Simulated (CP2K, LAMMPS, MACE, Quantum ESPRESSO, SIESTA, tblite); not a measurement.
# Bulk modulus two ways: amorphous 32Ga2O3-68GeO2 (mol %) (69 atoms), MACE MP-0b3 medium

The cell holds 69 atoms (12 Ga, 13 Ge and 44 O). Recipe: 69 atoms (12 Fe, 13 Ge, 44 O) placed at random at 4.19 g/cm³, melted at 5000 K for 10 ps at fixed volume with the Morse and Coulomb pair potential with partial charges (Pedone, Malavasi, Menziani, Cormack and Segre, J. Phys. Chem. B 110, 11780 (2006)). Quenched from 5000 K to 300 K at 20 K/ps and fixed volume, held 5 ps, then minimised at fixed cell. Then Fe was replaced by Ga and the cell scaled by 1.006 (the potential has no terms for the new elements, so the cell is a start for a DFT relaxation). Then the atoms were relaxed with MACE MP-0b3 medium in the fixed cell.

Calculated with MACE MP-0b3 medium: MACE MP-0b3 medium, trained on PBE(+U) plane-wave data, no dispersion term. The cell is scaled evenly by ±3 % in volume, and MACE MP-0b3 medium relaxes the atoms at each volume before the single point.

| volume (Å³/atom) | energy less the middle row's (meV/atom) | pressure (GPa) |
| --- | --- | --- |
| 13.150 | -6.685 | -1.953 |
| 13.556 | 0.000 | -3.154 |
| 13.963 | 7.908 | -3.616 |

**Question.** Find the bulk modulus at the middle volume from the pressures and from the energies, and check the printed pressure against the slope of the energy (1 meV/Å³ = 0.16022 GPa).

**Working.**

The step is h = 0.4067 Å³. From pressures: B = −V dP/dV = 13.556 × (-1.953 − (-3.616)) / (2 × 0.4067) = 27.7 GPa.

From energies: B = V d²E/dV² = 13.556 × (-6.685 + (7.908)) / 0.4067² = 100.2 meV/Å³ = 16.1 GPa.

Slope: P = −dE/dV = −(7.908 − (-6.685)) / (2 × 0.4067) = -17.9 meV/Å³ = -2.87 GPa, against -3.15 GPa printed.

The modulus from energies lies 42 % under that from pressures.

A central difference over ±3 % overstates P by about B(1 + B′)(0.03)²/6, some 0.02 GPa for B′ = 4, which is small against the gap found.

Limits: three points, a static cell at zero temperature, the cell shape held; the modulus is that at -3.2 GPa, not at zero pressure.

Wall times in the study that this comes from, which may hold more runs than are used here (Ga12Ge13O44, 69 atoms), on shared hosts:

| program | run | hardware | runs | wall time |
| --- | --- | --- | --- | --- |
| LAMMPS | preparing the cell | 1 thread of Intel Xeon 6975P-C (Granite Rapids) | 1 | 29 s |

[Hosts, paths, dates, database ids (printed as entryN), source tags and the programs' standing remarks are cut or masked in the printed files.]

[This study's Quantum ESPRESSO runs used version 7.5.]
